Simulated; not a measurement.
# The vacancy V_Cd in CdSe (P6_3mc) at charge 0

Wanted: the geometry of V_Cd at charge 0 in CdSe (P6_3mc), and the states that it brings. We take a cell of 72 host atoms with 1 Cd taken out.

Calculated with an electronic-structure code; plane-wave PAW DFT, r2SCAN; relaxation and single points of a defect supercell.

### Step 1. The starting structure

The cell holds 71 atoms: 35 Cd and 36 Se. Cell: a = 13.023 Å, b = 13.023 Å, c = 14.159 Å, α = 90.0°, β = 90.0°, γ = 120.0°. It derives from CdSe (space group P6_3mc). Nearest the centre at fractional (0.444, 0.556, 0.500): Se12 at 2.66 Å, Se43 at 2.66 Å, Se36 at 2.66 Å, Se38 at 2.66 Å, Cd14 at 4.34 Å, Cd45 at 4.34 Å, Cd37 at 4.34 Å, Cd10 at 4.34 Å.

Screening for the image-charge correction: ε∞ = (8.02, 8.02, 8.09), ε0 = (11.43, 11.43, 12.09), computed on the host (DFPT, PBEsol, on the r2SCAN cell), and a cell off the functional's own equilibrium shifts the ionic part.

The cell's shortest repeat is 13.0 Å.

### Step 2. Geometry, r2SCAN

Random displacements of about 0.05 Å break the site symmetry at the start, so that the relaxation can reach a distorted minimum if there is one. Forces are taken at one point at (¼, ¼, ¼).

A first try with fixed occupations did not converge (100 cycles in all, 12 s). This run has a Fermi–Dirac width of 0.01 eV.

Contents of q0.relax_smeared/input.yaml:

```yaml
crystal:
  lattice:
    - [13.02269577, 0.0, 0.0]
    - [-6.51134789, 11.27798537, 0.0]
    - [0.0, 0.0, 14.15932736]
  atoms:
    - { symbol: Cd, position: [0.11111111, 0.22222222, 2.861e-05] }
    - { symbol: Cd, position: [0.22222222, 0.11111111, 0.25002861] }
    - { symbol: Se, position: [0.11111111, 0.22222222, 0.18797139] }
    - { symbol: Se, position: [0.22222222, 0.11111111, 0.43797139] }
    - { symbol: Cd, position: [0.11111111, 0.22222222, 0.50002861] }
    - { symbol: Cd, position: [0.22222222, 0.11111111, 0.75002861] }
    - { symbol: Se, position: [0.11111111, 0.22222222, 0.68797139] }
    - { symbol: Se, position: [0.22222222, 0.11111111, 0.93797139] }
    - { symbol: Cd, position: [0.11111111, 0.55555556, 2.861e-05] }
    - { symbol: Cd, position: [0.22222222, 0.44444444, 0.25002861] }
    - { symbol: Se, position: [0.11111111, 0.55555556, 0.18797139] }
    - { symbol: Se, position: [0.22222222, 0.44444444, 0.43797139] }
    - { symbol: Cd, position: [0.11111111, 0.55555556, 0.50002861] }
    - { symbol: Cd, position: [0.22222222, 0.44444444, 0.75002861] }
    - { symbol: Se, position: [0.11111111, 0.55555556, 0.68797139] }
    - { symbol: Se, position: [0.22222222, 0.44444444, 0.93797139] }
    - { symbol: Cd, position: [0.11111111, 0.88888889, 2.861e-05] }
    - { symbol: Cd, position: [0.22222222, 0.77777778, 0.25002861] }
    - { symbol: Se, position: [0.11111111, 0.88888889, 0.18797139] }
    - { symbol: Se, position: [0.22222222, 0.77777778, 0.43797139] }
    - { symbol: Cd, position: [0.11111111, 0.88888889, 0.50002861] }
    - { symbol: Cd, position: [0.22222222, 0.77777778, 0.75002861] }
    - { symbol: Se, position: [0.11111111, 0.88888889, 0.68797139] }
    - { symbol: Se, position: [0.22222222, 0.77777778, 0.93797139] }
    - { symbol: Cd, position: [0.44444444, 0.22222222, 2.861e-05] }
    - { symbol: Cd, position: [0.55555556, 0.11111111, 0.25002861] }
    - { symbol: Se, position: [0.44444444, 0.22222222, 0.18797139] }
    - { symbol: Se, position: [0.55555556, 0.11111111, 0.43797139] }
    - { symbol: Cd, position: [0.44444444, 0.22222222, 0.50002861] }
    - { symbol: Cd, position: [0.55555556, 0.11111111, 0.75002861] }
    - { symbol: Se, position: [0.44444444, 0.22222222, 0.68797139] }
    - { symbol: Se, position: [0.55555556, 0.11111111, 0.93797139] }
    - { symbol: Cd, position: [0.44444444, 0.55555556, 2.861e-05] }
    - { symbol: Cd, position: [0.55555556, 0.44444444, 0.25002861] }
    - { symbol: Se, position: [0.44444444, 0.55555556, 0.18797139] }
    - { symbol: Se, position: [0.55555556, 0.44444444, 0.43797139] }
    - { symbol: Cd, position: [0.55555556, 0.44444444, 0.75002861] }
    - { symbol: Se, position: [0.44444444, 0.55555556, 0.68797139] }
    - { symbol: Se, position: [0.55555556, 0.44444444, 0.93797139] }
    - { symbol: Cd, position: [0.44444444, 0.88888889, 2.861e-05] }
    - { symbol: Cd, position: [0.55555556, 0.77777778, 0.25002861] }
    - { symbol: Se, position: [0.44444444, 0.88888889, 0.18797139] }
    - { symbol: Se, position: [0.55555556, 0.77777778, 0.43797139] }
    - { symbol: Cd, position: [0.44444444, 0.88888889, 0.50002861] }
    - { symbol: Cd, position: [0.55555556, 0.77777778, 0.75002861] }
    - { symbol: Se, position: [0.44444444, 0.88888889, 0.68797139] }
    - { symbol: Se, position: [0.55555556, 0.77777778, 0.93797139] }
    - { symbol: Cd, position: [0.77777778, 0.22222222, 2.861e-05] }
    - { symbol: Cd, position: [0.88888889, 0.11111111, 0.25002861] }
    - { symbol: Se, position: [0.77777778, 0.22222222, 0.18797139] }
    - { symbol: Se, position: [0.88888889, 0.11111111, 0.43797139] }
    - { symbol: Cd, position: [0.77777778, 0.22222222, 0.50002861] }
    - { symbol: Cd, position: [0.88888889, 0.11111111, 0.75002861] }
    - { symbol: Se, position: [0.77777778, 0.22222222, 0.68797139] }
    - { symbol: Se, position: [0.88888889, 0.11111111, 0.93797139] }
    - { symbol: Cd, position: [0.77777778, 0.55555556, 2.861e-05] }
    - { symbol: Cd, position: [0.88888889, 0.44444444, 0.25002861] }
    - { symbol: Se, position: [0.77777778, 0.55555556, 0.18797139] }
    - { symbol: Se, position: [0.88888889, 0.44444444, 0.43797139] }
    - { symbol: Cd, position: [0.77777778, 0.55555556, 0.50002861] }
    - { symbol: Cd, position: [0.88888889, 0.44444444, 0.75002861] }
    - { symbol: Se, position: [0.77777778, 0.55555556, 0.68797139] }
    - { symbol: Se, position: [0.88888889, 0.44444444, 0.93797139] }
    - { symbol: Cd, position: [0.77777778, 0.88888889, 2.861e-05] }
    - { symbol: Cd, position: [0.88888889, 0.77777778, 0.25002861] }
    - { symbol: Se, position: [0.77777778, 0.88888889, 0.18797139] }
    - { symbol: Se, position: [0.88888889, 0.77777778, 0.43797139] }
    - { symbol: Cd, position: [0.77777778, 0.88888889, 0.50002861] }
    - { symbol: Cd, position: [0.88888889, 0.77777778, 0.75002861] }
    - { symbol: Se, position: [0.77777778, 0.88888889, 0.68797139] }
    - { symbol: Se, position: [0.88888889, 0.77777778, 0.93797139] }
  host:
    repeats: [3, 3, 2]
    atoms:
      - { symbol: Cd, position: [0.33333333, 0.66666667, 5.722e-05] }
      - { symbol: Cd, position: [0.66666667, 0.33333333, 0.50005722] }
      - { symbol: Se, position: [0.33333333, 0.66666667, 0.37594278] }
      - { symbol: Se, position: [0.66666667, 0.33333333, 0.87594278] }
basis:
  ecutwfc: 500
  xc_grid: 2
hamiltonian:
  xc: r2scan
  pseudopotentials: { kind: paw, paw: { folder: soft_1 } }
kpoints:
  mp_grid: { grid: [1, 1, 1], shift: [0.25, 0.25, 0.25] }
scf:
  occupations: { method: fermi_dirac, width: 0.01 }
  max_iter: 100
output:
  forces: true
  charged_corrections:
    epsilon: [8.02, 8.02, 8.09]
    static_epsilon: [11.43, 11.43, 12.09]
    defect_position: [0.444444, 0.555556, 0.500029]
relax:
  f_tol: 0.02
  max_steps: 80
  random_displacement: { amplitude: 0.05, seed: 160 }
checkpoint:
  write: "../q0.relax_smeared.run"
  compress: false
  write_wavefunctions: true
  write_every: 100000
```

Run with:

```sh
> dft run input.yaml --threads 6 --pin off --max-ram 37683MiB --backend cuda --events-out ev --progress --plain --runs-dir out
```

Numbers of over 12 decimals in the logs are rounded to 6 here.

The log of the run:

```text
[... repeated set-up lines and file paths are left out, and long positions are rounded to six places ...]
Engine: dft, x86_64-unknown-linux-gnu
Pseudopotentials: kind: paw
Pseudopotential: Cd, paw, valence charge 20, recommended cutoff 500 eV (meta_gga), soft_1/Cd.paw
Pseudopotential: Se, paw, valence charge 16, recommended cutoff 500 eV (meta_gga), soft_1/Se.paw
Functional definition: r2SCAN
  parameter k0 = 0.174
  parameter k1 = 0.065
  parameter a1 = 4.9479
  exchange = r2scan_x(k0 = k0, k1 = k1, a1 = a1)
  correlation = r2scan_c
device memory: the entry about to start is reckoned to put 10.9 GiB on a device that reports 78.6 GiB free
GPU FFT provider: cuFFT
GPU libraries: cuBLAS 13.8.2, cuFFT 12.4.0, cuSOLVER 12.3.4
Crystal: 71 atoms, lattice volume = 2079.577 Å³
Basis set: ecut = 500 eV, 52785 PW (Γ), exchange–correlation on 192×192×216 points (8 copies of the dense FFT grid, shifted against one another)
Bands: 766, of which v1, the nominal top of the filled ones, is band 638 counted from 1 (637 counted from 0)
Symmetry: 1 space group operations
k-points: 1
Non-local potential: Cd, projectors of the file, l = 0: 3, l = 1: 2, l = 2: 2, l = 3: 1
Non-local potential: Se, projectors of the file, l = 0: 2, l = 1: 2, l = 2: 3, l = 3: 1
PAW form: soft (Blöchl's): semilocal exchange-correlation on the pseudo side does not see the compensation charge
PAW frozen core: Cd, regenerated for the run's functional (the file was generated under x = pbe(κ = 0.804, μ = 0.219515), c = pbe(β = 0.066725))
PAW frozen core: Se, regenerated for the run's functional (the file was generated under x = pbe(κ = 0.804, μ = 0.219515), c = pbe(β = 0.066725))
PAW one-centre angular grid: Cd, 590 points (default); XC on 160 Gauss nodes
PAW one-centre angular grid: Se, 590 points (default); XC on 160 Gauss nodes
Initial density: superposition of atomic densities (chi_scale 0.1, normalization cell, long waves kept (reshape's long-wave potential 0.22 eV rms))
Initial wavefunctions: pseudopotential atomic-orbital guess
GPU buffer pool allocated for 995328 grid points (all kernels)
GPU transforms: local potential and band sums: pruned to the plane-wave sphere, on 96×96×108
Functional: x = r2scan, c = r2scan; τ floored in thin density (d = 2e-4 eV/Å³)
SCF iter   1: F=—  HF=-486667.812944 eV  |F-HF|=—  |Δ(HF+E_count)|=         —  Δρ=5.14e-2  dr2=5.43e1  dr2_τ=1.09e-1  ethr=3.10e-3  ⟨swp⟩=6.0  Hψ=2662  notcnv=0
preconditioner: auto → LDOS  [insulator: Δε(μ)=0.090 eV  Ē_g=13.123 eV  σ=0.010 eV  W_gap=0.98  n_scr=562 (ndim 8)  ℏωp=20.5 eV  f_vac=0.179  D(μ)=4.31/eV (n_scr^D=8)  ε∞_Penn≈3.4  β→1.0]
SCF iter   2: F=—  HF=-486686.386266 eV  |F-HF|=—  |Δ(HF+E_count)|=    1.86e1  Δρ=6.13e-2  dr2=9.85e1  dr2_τ=2.55e0  ethr=3.10e-3  ⟨swp⟩=4.0  Hψ=1529  notcnv=0  defer=123
SCF iter   3: F=—  HF=-486653.765342 eV  |F-HF|=—  |Δ(HF+E_count)|=    3.26e1  Δρ=1.52e-2  dr2=7.60e0  dr2_τ=8.81e-2  ethr=3.10e-3  ⟨swp⟩=3.0  Hψ=1470  notcnv=0  defer=123
SCF iter   4: F=—  HF=-486653.230693 eV  |F-HF|=—  |Δ(HF+E_count)|=   5.35e-1  Δρ=8.56e-3  dr2=3.63e0  dr2_τ=5.80e-2  ethr=5.96e-4  ⟨swp⟩=3.0  Hψ=1383  notcnv=0  defer=123
SCF iter   5: F=—  HF=-486653.090347 eV  |F-HF|=—  |Δ(HF+E_count)|=   1.40e-1  Δρ=5.13e-3  dr2=2.03e0  dr2_τ=1.30e-2  ethr=2.85e-4  ⟨swp⟩=3.0  Hψ=1150  notcnv=0  defer=123
SCF iter   6: F=—  HF=-486653.013470 eV  |F-HF|=—  |Δ(HF+E_count)|=   7.69e-2  Δρ=4.76e-3  dr2=1.80e0  dr2_τ=1.05e-2  ethr=1.59e-4  ⟨swp⟩=4.0  Hψ=936  notcnv=0  defer=123
SCF iter   7: F=—  HF=-486652.865150 eV  |F-HF|=—  |Δ(HF+E_count)|=   1.48e-1  Δρ=3.75e-3  dr2=1.16e0  dr2_τ=6.53e-3  ethr=1.41e-4  ⟨swp⟩=2.0  Hψ=884  notcnv=0  defer=123
SCF iter   8: F=—  HF=-486652.774336 eV  |F-HF|=—  |Δ(HF+E_count)|=   9.08e-2  Δρ=2.46e-3  dr2=4.91e-1  dr2_τ=2.05e-3  ethr=9.12e-5  ⟨swp⟩=3.0  Hψ=663  notcnv=0  defer=123
SCF iter   9: F=—  HF=-486652.741018 eV  |F-HF|=—  |Δ(HF+E_count)|=   3.33e-2  Δρ=3.00e-3  dr2=7.43e-1  dr2_τ=3.70e-3  ethr=3.85e-5  ⟨swp⟩=4.0  Hψ=936  notcnv=0  defer=123
SCF iter  10: F=—  HF=-486652.738360 eV  |F-HF|=—  |Δ(HF+E_count)|=   2.66e-3  Δρ=1.02e-3  dr2=9.53e-2  dr2_τ=1.56e-3  ethr=3.85e-5  ⟨swp⟩=3.0  Hψ=651  notcnv=0  defer=123
SCF iter  11: F=—  HF=-486652.745206 eV  |F-HF|=—  |Δ(HF+E_count)|=   6.85e-3  Δρ=7.33e-4  dr2=4.73e-2  dr2_τ=1.34e-4  ethr=7.47e-6  ⟨swp⟩=2.0  Hψ=649  notcnv=0  defer=123
SCF iter  12: F=—  HF=-486652.701685 eV  |F-HF|=—  |Δ(HF+E_count)|=   4.35e-2  Δρ=2.14e-4  dr2=2.95e-3  dr2_τ=5.22e-5  ethr=3.71e-6  ⟨swp⟩=2.0  Hψ=649  notcnv=0  defer=123
SCF iter  13: F=—  HF=-486652.730236 eV  |F-HF|=—  |Δ(HF+E_count)|=   2.86e-2  Δρ=1.74e-4  dr2=2.78e-3  dr2_τ=1.95e-5  ethr=2.31e-7  ⟨swp⟩=2.0  Hψ=1089  notcnv=0  defer=123
SCF iter  14: F=—  HF=-486652.730224 eV  |F-HF|=—  |Δ(HF+E_count)|=   1.24e-5  Δρ=1.31e-4  dr2=1.57e-3  dr2_τ=9.81e-7  ethr=2.18e-7  ⟨swp⟩=1.0  Hψ=643  notcnv=0  defer=123
SCF iter  15: F=—  HF=-486652.730214 eV  |F-HF|=—  |Δ(HF+E_count)|=   9.37e-6  Δρ=7.57e-5  dr2=5.34e-4  dr2_τ=7.60e-7  ethr=1.23e-7  ⟨swp⟩=2.0  Hψ=644  notcnv=0  defer=123
SCF iter  16: F=—  HF=-486652.730202 eV  |F-HF|=—  |Δ(HF+E_count)|=   1.21e-5  Δρ=1.84e-5  dr2=2.70e-5  dr2_τ=2.57e-7  ethr=4.19e-8  ⟨swp⟩=2.0  Hψ=926  notcnv=0  defer=123
SCF iter  17: F=-486652.730199 eV  HF=-486652.730202 eV  |F-HF|=2.35e-6  |Δ(HF+E_count)|=   6.21e-7  Δρ=6.65e-6  dr2=3.07e-6  dr2_τ=3.85e-8  ethr=7.84e-10  ⟨swp⟩=2.0  Hψ=2052  notcnv=0
SCF 1 converged in 17 iterations: F = -486652.730199 eV  dr2 = 3.07e-6
  greatest PAW one-centre occupation: 1.002 electrons in one spin orbital (limit 2), on the Cd atom at site 59 (counted from 0), in its partial waves of l = 0
relax step   1: F+E_penalty+E_count = -486652.73019919 eV  Δ(F+E_penalty+E_count) = +0.000e0 eV  max|allowed force component| = 8.055e-1 eV/Å  Δτ_max = 0.0000 Å  (17 SCF iters, dr2 threshold 1.00e-5 eV, accepted)
[... the SCF cycles and remarks between the steps are left out from here to the last step ...]
relax step   2: F+E_penalty+E_count = -486653.23366839 eV  Δ(F+E_penalty+E_count) = -5.035e-1 eV  max|allowed force component| = 3.961e-1 eV/Å  Δτ_max = 0.1927 Å  (11 SCF iters, dr2 threshold 4.06e-5 eV, accepted)
relax step   3: F+E_penalty+E_count = -486653.44293419 eV  Δ(F+E_penalty+E_count) = -2.093e-1 eV  max|allowed force component| = 3.447e-2 eV/Å  Δτ_max = 0.0871 Å  (11 SCF iters, dr2 threshold 9.81e-6 eV, accepted)
relax step   4: F+E_penalty+E_count = -486653.43977161 eV  Δ(F+E_penalty+E_count) = +3.163e-3 eV  max|allowed force component| = 4.698e-2 eV/Å  Δτ_max = 0.0684 Å  (14 SCF iters, rejected (line search))
relax step   5: F+E_penalty+E_count = -486653.44537364 eV  Δ(F+E_penalty+E_count) = -2.439e-3 eV  max|allowed force component| = 2.535e-2 eV/Å  Δτ_max = 0.0302 Å  (14 SCF iters, accepted)
SCF iter   1: F=—  HF=-486653.383745 eV  |F-HF|=—  |Δ(HF+E_count)|=         —  Δρ=4.90e-4  dr2=5.63e-3  dr2_τ=6.41e-2  ethr=2.86e-6  ⟨swp⟩=6.0  Hψ=2123  notcnv=0  defer=123
SCF iter   2: F=—  HF=-486653.421127 eV  |F-HF|=—  |Δ(HF+E_count)|=   3.74e-2  Δρ=4.28e-4  dr2=7.87e-3  dr2_τ=2.45e-4  ethr=4.41e-7  ⟨swp⟩=2.0  Hψ=1523  notcnv=0  defer=123
SCF iter   3: F=—  HF=-486653.431100 eV  |F-HF|=—  |Δ(HF+E_count)|=   9.97e-3  Δρ=1.34e-4  dr2=8.04e-4  dr2_τ=3.08e-6  ethr=4.41e-7  ⟨swp⟩=2.0  Hψ=1168  notcnv=0  defer=123
SCF iter   4: F=—  HF=-486653.418039 eV  |F-HF|=—  |Δ(HF+E_count)|=   1.31e-2  Δρ=4.81e-5  dr2=1.32e-4  dr2_τ=2.17e-6  ethr=6.30e-8  ⟨swp⟩=2.0  Hψ=1254  notcnv=0  defer=123
SCF iter   5: F=—  HF=-486653.446005 eV  |F-HF|=—  |Δ(HF+E_count)|=   2.80e-2  Δρ=3.09e-5  dr2=5.96e-5  dr2_τ=3.58e-7  ethr=1.03e-8  ⟨swp⟩=2.0  Hψ=932  notcnv=0  defer=123
SCF iter   6: F=—  HF=-486653.446001 eV  |F-HF|=—  |Δ(HF+E_count)|=   4.36e-6  Δρ=1.75e-5  dr2=2.43e-5  dr2_τ=1.97e-7  ethr=4.67e-9  ⟨swp⟩=2.0  Hψ=1253  notcnv=0  defer=123
SCF iter   7: F=—  HF=-486653.445998 eV  |F-HF|=—  |Δ(HF+E_count)|=   2.42e-6  Δρ=8.02e-6  dr2=3.68e-6  dr2_τ=2.91e-8  ethr=1.90e-9  ⟨swp⟩=2.0  Hψ=750  notcnv=0  defer=123
SCF iter   8: F=—  HF=-486653.445998 eV  |F-HF|=—  |Δ(HF+E_count)|=   8.67e-8  Δρ=4.58e-6  dr2=1.51e-6  dr2_τ=1.17e-8  ethr=2.88e-10  ⟨swp⟩=2.0  Hψ=751  notcnv=0  defer=123
SCF iter   9: F=—  HF=-486653.445998 eV  |F-HF|=—  |Δ(HF+E_count)|=   1.45e-7  Δρ=2.81e-6  dr2=6.67e-7  dr2_τ=1.35e-9  ethr=1.19e-10  ⟨swp⟩=2.0  Hψ=750  notcnv=0  defer=123
SCF iter  10: F=—  HF=-486653.445998 eV  |F-HF|=—  |Δ(HF+E_count)|=   7.93e-8  Δρ=1.88e-6  dr2=2.34e-7  dr2_τ=1.78e-9  ethr=5.23e-11  ⟨swp⟩=2.0  Hψ=751  notcnv=0  defer=123
SCF iter  11: F=-486653.445998 eV  HF=-486653.445998 eV  |F-HF|=6.55e-8  |Δ(HF+E_count)|=   3.28e-8  Δρ=1.03e-6  dr2=7.69e-8  dr2_τ=7.00e-10  ethr=7.84e-12  ⟨swp⟩=3.0  Hψ=2019  notcnv=0
SCF 6 converged in 11 iterations: F = -486653.445998 eV  dr2 = 7.69e-8
relax step   6: F+E_penalty+E_count = -486653.44599773 eV  Δ(F+E_penalty+E_count) = -6.241e-4 eV  max|allowed force component| = 5.844e-3 eV/Å  Δτ_max = 0.0112 Å  (11 SCF iters, accepted)
NSCF: frozen V_eff on 1 k-points
the band table was solved once a step of the walk had ended and its energy, with any forces and stress, was formed, with the checks that follow a solve (2866 applications of the Hamiltonian). They found nothing against the state; [...]
iter 1 solved again at ethr=5.97e-12 eV; its pass at ethr=3.10e-3 eV (dr2=7.62e-8 eV) is discarded
SCF iter   1: F=—  HF=-486653.445998 eV  |F-HF|=—  |Δ(HF+E_count)|=         —  Δρ=1.03e-6  dr2=7.69e-8  dr2_τ=7.00e-10  ethr=5.97e-12  ⟨swp⟩=2.0  Hψ=2763  notcnv=0
SCF iter   2: F=-486653.445998 eV  HF=-486653.445998 eV  |F-HF|=4.70e-8  |Δ(HF+E_count)|=   1.28e-9  Δρ=8.74e-7  dr2=5.40e-8  dr2_τ=4.15e-10  ethr=5.97e-12  ⟨swp⟩=3.0  Hψ=2046  notcnv=0
SCF 7 converged in 2 iterations: F = -486653.445998 eV  dr2 = 5.40e-8
NSCF: frozen V_eff on 1 k-points
the band table was solved once a step of the walk had ended and its energy, with any forces and stress, was formed, with the checks that follow a solve (2397 applications of the Hamiltonian). They found nothing against the state; [...]
SCF converged after 2 iterations
Free energy (F): -486653.445998 eV
Harris-Foulkes:  -486653.445998 eV  (|F-HF|=4.70e-8)
Internal energy: -486653.426551 eV  (E = F + TS)
E sigma→0 (E₀):  -486653.436274 eV
Entropy (-TS):   -0.019447 eV (-0.274 meV/atom)
Fermi energy:    6.263851 eV
--- Per-component energies (eV) ---
  E_band       = -33782.659956
  E_kinetic    = 19398.857175
  E_local      = -239318.404899  (includes V_loc(G=0)·N_el)
  E_nonlocal   = -8491.706674
  E_hartree    = 116250.420389
  E_xc         = -8098.340213
  E_vxc        = -11064.345254  (∫ρ·V_xc dr)
  E_paw        = -221376.675067  (= ΣΔE_a)
  E_vpaw       = -27502.718196  (= ΣTr[D̂ρ^β])
  E_aug_tail   = 0.000175  (compensation charges beyond the density's cutoff)
  E_vtau       = 694.818038  (kinetic-family band-sum trace: ∫τ·v_τ [+ j·A + Jᵃ·Aᵃ] dr)
  E_ewald      = -144934.279310
  E_core_change = -83.298126  (= ΣΔE_core)
  E_smearing   = -0.019447  (= −TS)
  E_closure    = -0.000000  (closes the sum)
  Σ components = -486653.445998   (vs F -486653.445998, Δ=0.00e0)
--- Forces (eV/Å), atoms counted from 1 ---
  atom   1  Cd     0.00185134     0.00136918    -0.00121099
  atom   2  Cd    -0.00045330    -0.00054966    -0.00260973
  [... 7 atoms left out ...]
  atom  10  Cd     0.00058893    -0.00342586     0.00184664
  [... 1 atom left out ...]
  atom  12  Se     0.00343026    -0.00103922    -0.00233182
  [... 1 atom left out ...]
  atom  14  Cd    -0.00078159    -0.00176026    -0.00485092
  [... 19 atoms left out ...]
  atom  34  Cd    -0.00065049    -0.00175757    -0.00320173
  [... 1 atom left out ...]
  atom  36  Se    -0.00120848    -0.00109349     0.00315093
  atom  37  Cd     0.00099730     0.00083945    -0.00014428
  atom  38  Se    -0.00014372     0.00025295     0.00058381
  [... 2 atoms left out ...]
  atom  41  Cd     0.00044106    -0.00002995     0.00025038
  [... 1 atom left out ...]
  atom  43  Se     0.00121198    -0.00050675     0.00011764
  [... 1 atom left out ...]
  atom  45  Cd     0.00045189    -0.00024711    -0.00215046
  [... 26 atoms left out ...]
  max |Σ_I F_I| component: 2.31e-3 eV/Å
--- Band table (eV) ---
  k-point 0: bands = ["-98.0073", "-97.9994", "-97.9989", "-97.9982", [... 758 left out ...] "14.7733", "14.7913", "14.8218", "14.8693"]
--- Relaxed structure (6 steps of the walk, 5 accepted, 0 SCFs on fresh bases) ---
  F+E_penalty+E_count = -486653.44599773 eV   max|allowed force component| = 5.844e-3 eV/Å
  atoms:
    - { symbol: Cd, position: [0.111117, 0.223264, 0.000125] }
    - { symbol: Cd, position: [0.223157, 0.110533, 0.251176] }
    [... 7 atoms left out ...]
    - { symbol: Cd, position: [0.225132, 0.443590, 0.259491] }
    [... 1 atom left out ...]
    - { symbol: Se, position: [0.239430, 0.454181, 0.443952] }
    [... 1 atom left out ...]
    - { symbol: Cd, position: [0.233564, 0.448744, 0.746433] }
    [... 19 atoms left out ...]
    - { symbol: Cd, position: [0.556217, 0.443615, 0.256498] }
    [... 1 atom left out ...]
    - { symbol: Se, position: [0.550064, 0.449300, 0.441175] }
    - { symbol: Cd, position: [0.552806, 0.448390, 0.746128] }
    - { symbol: Se, position: [0.445806, 0.555626, 0.672454] }
    [... 2 atoms left out ...]
    - { symbol: Cd, position: [0.556241, 0.773775, 0.258553] }
    [... 1 atom left out ...]
    - { symbol: Se, position: [0.546701, 0.762424, 0.443543] }
    [... 1 atom left out ...]
    - { symbol: Cd, position: [0.552446, 0.767103, 0.747006] }
    [... 26 atoms left out ...]
```

Elapsed: 27 s, on 1 × NVIDIA H100 80GB HBM3 with 6 threads of AMD EPYC 7R13 (Zen 3), shared host; peak memory 4 GiB.

The steps of the relaxation:

```tsv
step	energy less that of the first step (eV)	largest force component (eV/Å)
1	0.0000	0.8055
2	-0.5035	0.3961
3	-0.7127	0.0345
4	-0.7096	0.0470
5	-0.7152	0.0254
6	-0.7158	0.0058
```

Relaxation step 4 was tried and not accepted.

The atoms that moved most (Å, from the sites as typed, ahead of the random displacement, the mean shift of all atoms taken out):

```tsv
atom	dx	dy	dz	length
Se38	0.011	0.003	-0.223	0.224
Se12	0.155	0.112	0.081	0.208
Se43	-0.021	-0.171	0.075	0.188
Cd5	-0.032	0.127	-0.050	0.140
Cd14	0.114	0.051	-0.054	0.136
Cd10	0.038	-0.007	0.130	0.136
Se36	-0.109	0.057	0.042	0.130
Cd45	0.023	-0.118	-0.046	0.129
```

The largest force component ends at 0.0058 eV/Å, within the tolerance of 0.02 eV/Å. The energy fell by 0.72 eV, counted from the randomly displaced start.

The atoms nearest to the centre after the run:

```tsv
atom	distance (Å)
Se38	2.441
Se12	2.445
Se43	2.466
Se36	2.531
Cd10	4.209
Cd41	4.213
Cd14	4.222
Cd45	4.233
Cd5	4.248
Cd37	4.249
Cd68	4.252
Cd13	4.262
Cd60	4.263
Cd44	4.263
Cd29	4.267
Cd34	4.273
```

[end of part 1 of 2]

[Logs are printed without paths, hosts, clocks, repeated set-up lines and the standing remarks that a program may print on its own settings, such as how far it seeks lower states.]

[Hosts, paths, dates, database ids (printed as entryN), source tags and the programs' standing remarks are cut or masked in the printed files.]

[A defect's name tells the site on which it was built; relaxed atoms can leave that site.]

[For some hosts the program warned that the k-mesh of the response run may be too coarse for force constants and the static dielectric constant; such warnings are not shown here.]
